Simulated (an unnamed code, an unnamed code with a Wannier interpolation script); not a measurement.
Planning a run of the unnamed code on SnS (Pnma). The input:

```yaml
crystal:
  lattice:
    - [11.2, 0.0, 0.0]
    - [0.0, 3.987, 0.0]
    - [0.0, 0.0, 4.334]
  atoms:
    - { symbol: Sn, position: [0.1194, 0.25, 0.1198] }
    - { symbol: Sn, position: [0.3806, 0.75, 0.6198] }
    - { symbol: Sn, position: [0.6194, 0.25, 0.3802] }
    - { symbol: Sn, position: [0.8806, 0.75, 0.8802] }
    - { symbol: S, position: [0.8508, 0.25, 0.4793] }
    - { symbol: S, position: [0.6492, 0.75, 0.9793] }
    - { symbol: S, position: [0.3508, 0.25, 0.0207] }
    - { symbol: S, position: [0.1492, 0.75, 0.5207] }
kpoints:
  mp_grid: { grid: [2, 4, 4] }
hamiltonian:
  xc: pbe
scf:
  occupations: { method: fixed }
gw:
  n_empty_bands: 338
  ecut_chi: 84
  qp_bands: [v16, c10]
  screening: { model: godby_needs }
```

```sh
dft run input.yaml --threads 3 --pin off --max-ram 92160MiB --backend cuda --events-out ev --progress --plain --runs-dir out --devices 1 --max-vram 13GiB  # rebuilt from the run's record
```

**Question.** Estimate wall time and host memory on 1 × NVIDIA H100 80GB HBM3 (shared by 6 runs) with 3 threads of AMD EPYC 7R13 (Zen 3), shared host.

It took 2.1 min; on shared hardware allow 62 s to 4.1 min. Peak host memory was 2.2 GiB. The sizes that set the cost: 3783 plane waves a state, 18 irreducible k points, 378 bands summed, 331 plane waves in the screening and 6 SCF cycles.

The screening grows as filled bands × empty bands × pairs of k points, times the square of the screening basis for the matrix.

[Paths, hosts, dates, memory and timing lines, banners, echoed tables and standing remarks are left out of the program output.]

[Logs are printed without paths, hosts, clocks, repeated set-up lines and the standing remarks that a program may print on its own settings, such as how far it seeks lower states.]

[Runs of the session that timed out or met a known fault of the program may be left out.]

[Hosts, paths, dates, database ids (printed as entryN), source tags and the programs' standing remarks are cut or masked in the printed files.]
